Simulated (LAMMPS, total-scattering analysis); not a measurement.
**From input file to S(Q): 43SiO2-50Al2O3-2NiO-5ZrO2 (mol %)**

Aim: the structure of 43SiO2-50Al2O3-2NiO-5ZrO2 (mol %) at 300 K, and the X-ray and neutron patterns it would give.

Method: classical molecular dynamics (LAMMPS) with the Morse and Coulomb pair potential with partial charges (Pedone, Malavasi, Menziani, Cormack and Segre, J. Phys. Chem. B 110, 11780 (2006)). Composition: Si 10.8, Al 25.1, Ni 0.6, Zr 1.2, O 62.3 atom %; 501 atoms.

## The run

The step of 2 fs has to resolve the fastest vibration, that of the lightest atoms and stiffest bonds. The random start is relaxed with capped moves and melted at fixed volume, so that it is forgotten as far as a few ps allow. The hottest part of the cooling also runs at fixed volume, because an open network can foam at zero pressure; below that the barostat finds the density. Long-range Coulomb forces go by PPPM, as in the potential's fit.

The input, in.lmp:

```
# melt and quench of 43SiO2-50Al2O3-2NiO-5ZrO2 (mol %)
units metal
atom_style charge
boundary p p p
region box block 0 18.9579 0 18.9579 0 18.9579
create_box 5 box
mass 1 28.0850   # Si
mass 2 26.9815   # Al
mass 3 58.6934   # Ni
mass 4 91.2240   # Zr
mass 5 15.9990   # O
create_atoms 1 random 54 4084 NULL overlap 1.5 maxtry 2000
create_atoms 2 random 126 4091 NULL overlap 1.5 maxtry 2000
create_atoms 3 random 3 4098 NULL overlap 1.5 maxtry 2000
create_atoms 4 random 6 4105 NULL overlap 1.5 maxtry 2000
create_atoms 5 random 312 4112 NULL overlap 1.5 maxtry 2000
pair_style hybrid/overlay pedone 5.5 coul/long 8.0
pair_coeff * * coul/long
pair_coeff 1 5 pedone 0.340554 2.006700 2.100000 1   # Si-O
pair_coeff 2 5 pedone 0.361581 1.900442 2.164818 0.9   # Al-O
pair_coeff 3 5 pedone 0.029356 2.679137 2.500754 3   # Ni-O
pair_coeff 4 5 pedone 0.206237 2.479675 2.436997 1   # Zr-O
pair_coeff 5 5 pedone 0.042395 1.379316 3.618701 22   # O-O
set type 1 charge 2.4
set type 2 charge 1.8
set type 3 charge 1.2
set type 4 charge 2.4
set type 5 charge -1.2
kspace_style pppm 1.0e-4
neigh_modify delay 0 every 1 check yes
thermo_style custom step time temp pe press density
thermo_modify norm yes
timestep 0.002
thermo 100
minimize 1e-4 1e-4 200 2000
reset_timestep 0
velocity all create 3500 4085 mom yes dist gaussian
fix lim all nve/limit 0.05
fix lan all langevin 3500 3500 0.2 4086 zero yes
thermo 500
run 1000 post no
unfix lim
unfix lan
thermo 1333
fix md all nvt temp 3500 3500 0.2
run 4000 post no
unfix md
thermo 500
fix md all nvt temp 3500 2200 0.2
run 1000 post no
unfix md
thermo 190
fix md all npt temp 2200 300 0.2 iso 0 0 2
run 950 post no
unfix md
thermo 1250
fix md all npt temp 300 300 0.2 iso 0 0 2
run 2500 post no
unfix md
print "== production at 300 K"
dump d all custom 200 s0.traj id type xu yu zu
dump_modify d sort id format float %.3f
thermo 100
fix md all npt temp 300 300 0.2 iso 0 0 2
run 4000 post no
unfix md
undump d
```

```console
$ lmp -in in.lmp -log none -nocite
```

```text
[a thinned log: between the lines shown up to 5 are left out unmarked, longer gaps are marked]
LAMMPS (22 Jul 2025 - Update 4)
Created orthogonal box = (0 0 0) to (18.9579 18.9579 18.9579)
Created 54 atoms
Created 126 atoms
Created 3 atoms
Created 6 atoms
Created 312 atoms
PPPM initialization ...
  G vector (1/distance) = 0.37832554
  grid = 20 20 20
  estimated relative force accuracy = 6.8304321e-05
   Step          Time           Temp          PotEng         Press         Density
         0   0              0             -0.9150932      590746.15      2.5910015
        93   0.186          0             -14.645544     -49436.321      2.5910015
Minimization stats:
  Iterations, force evaluations = 93 103
[... 9 lines left out ...]
      3999   7.998          3467.0293     -14.237768     -28778.671      2.5910015
      5500   11             3104.2825     -14.300563     -33673.131      2.5910015
      6080   12.16          2316.4167     -14.43818      -36356.57       2.620068
      6950   13.9           696.88068     -14.788233     -361.06364      3.141512
      8750   17.5           287.80836     -14.856806      649.54511      3.1745007
      9450   18.9           305.74948     -14.860784     -4667.7861      3.1650435
Loop time of 8.02644 s on 1 MPI rank(s) for 2500 steps with 501 atoms
== production at 300 K (one thermo line in eight is kept)
   Step          Time           Temp          PotEng         Press         Density
      9450   18.9           305.74948     -14.860785     -4668.462       3.1650435
     10200   20.4           296.23758     -14.859631      3144.5347      3.181381
     11000   22             301.86703     -14.856795     -4651.529       3.1721958
     11800   23.6           307.93922     -14.857287      688.25061      3.1735597
     12600   25.2           302.03288     -14.859205      2561.8931      3.1850718
     13400   26.8           289.73206     -14.85924      -1103.1051      3.1778918
Loop time of 13.015 s on 1 MPI rank(s) for 4000 steps with 501 atoms
```

Time and hardware: 40 s on 1 thread of AMD EPYC 7B13 (Zen 3), on a shared host, peak memory 0.1 GiB.

## Analysis

The totals are in Faber–Ziman form. Below 4 Å⁻¹ the partials are summed on the cell's own reciprocal vectors (from 0.35 Å⁻¹) and folded with a Gaussian of σ = 0.08 Å⁻¹; above it they are transforms of g(r) out to 8.8 Å, tapered over the last 40 %. X-rays take neutral-atom form factors, neutrons coherent lengths (Si 4.15071, Al 3.449, Ni 10.3, Zr 7.16, O 5.8037 fm). G(r) = 4πrρ₀[g(r) − 1] carries the resolution of a Lorch-windowed transform up to 20 Å⁻¹. The patterns are simulated, not measured. The potential has fixed partial charges and no three-body term, so angles and changes of cation coordination with composition are its weak points, and some glasses come out too dense. It is averaged over 20 frames.

| T (K) | state | density (g/cm³) | first clear X-ray maximum (Å⁻¹) | its height (X-ray) | first clear neutron maximum (Å⁻¹) | its height (neutron) | Si–O (Å) | O around Si | Al–O (Å) | O on one former (%) | held | D over the elements, rough (10⁻⁹ m²/s) |
| --- | --- | --- | --- | --- | --- | --- | --- | --- | --- | --- | --- | --- |
| 300 | rigid | 3.178 | 2.24 | 1.07 | 2.06 | 0.70 | 1.59 | 4.00 | 1.74 | 2.3 | pressure | - |

X-ray S(Q):

```tsv
Q (Å⁻¹)	300 K
0.8	0.05
1.1	0.09
1.4	0.25
1.7	0.55
2.0	1.03
2.3	1.04
2.6	0.65
2.9	0.75
3.2	0.65
3.5	0.74
3.8	1.02
4.1	1.14
4.4	1.43
4.7	1.50
5.0	1.23
5.3	0.91
5.6	0.81
5.9	0.82
6.2	0.86
6.5	0.93
6.8	0.94
7.1	0.94
7.4	1.02
7.7	1.09
8.0	1.09
8.3	1.05
8.6	1.04
8.9	1.06
```

At 300 K the maxima of S(Q), Q in Å⁻¹ (height), are X-ray: 2.24 (1.07), 2.88 (0.75), 4.61 (1.52), 7.84 (1.10); neutron: 2.06 (0.70), 2.82 (1.58), 4.87 (1.41), 7.69 (1.18). Its shells:

```
 pair  first peak (Å)  g there  first minimum (Å)  g there                    neighbours  X-ray weight (f = Z)  neutron weight
 Si–O            1.59     13.9               2.04     0.03    4.0 O per Si, 0.7 Si per O                  0.14            0.13
 Al–O            1.74      7.5               2.46     0.19    4.6 O per Al, 1.8 Al per O                  0.30            0.24
 Zr–O            2.13      8.0               2.72     0.17    6.6 O per Zr, 0.1 Zr per O                  0.04            0.02
  O–O            2.65      3.3               3.64     0.50                          11.3                  0.23            0.51
Al–Zr            2.97      3.0               4.44     0.14  0.3 Zr per Al, 6.4 Al per Zr                  0.03            0.01
Si–Al            3.04      3.2               3.62     0.55  4.5 Al per Si, 1.9 Si per Al                  0.09            0.03
Si–Si            3.13      3.5               3.42     0.46                           1.2                  0.02            0.01
Al–Al            3.15      2.8               3.84     0.61                           5.8                  0.10            0.03
```

Bonded neighbours (only these pairs count: cutoffs Si–O 2.04 Å, Al–O 2.46 Å, Zr–O 2.72 Å): Si: 4 100 %; Al: 4 54 %, 5 32 %, 6 13 %; Zr: 6 58 %, 7 25 %, 8 17 %; O: 2 38 %, 3 56 %, 4 5.4 %. Oxygen by network formers bound (Si, B, P, Ge and Al count): one 2.3 %, two 45 %, three or more 52 %. O–Si–O peak at 110°, O–Al–O peak at 100° and Al–O–Al peak at 118°. These counts come from 4 frames.

**Reading.** The first Si–O shell holds 4.0 O at 1.59 Å, and g falls to nearly zero behind it. The first Al–O shell holds 4.6 O at 1.74 Å. Anions around each cation, with the position of the first peak: Zr 6.6 (Zr–O 2.13 Å, to 2.72 Å), Al 4.6 (Al–O 1.74 Å, to 2.46 Å) and Si 4.0 (Si–O 1.59 Å, to 2.04 Å). The weights that differ most between the probes (X-ray, neutron): O–O 0.23 and 0.51, Al–Al 0.10 and 0.03 and Si–Al 0.09 and 0.03. At 2.82 Å⁻¹ neutrons show a peak (1.58) where X-rays give 0.72: term by term, w(S − 1) with f = Z as a rough X-ray weight: O–O +1.54 against +0.70, Al–O -0.62 against -0.77 and Al–Al +0.04 against +0.14 (neutron against X-ray). The quench is many orders of magnitude faster than melt spinning, so the glass is little relaxed.

[Logs are printed without paths, hosts, clocks, repeated set-up lines and the standing remarks that a program may print on its own settings, such as how far it seeks lower states.]
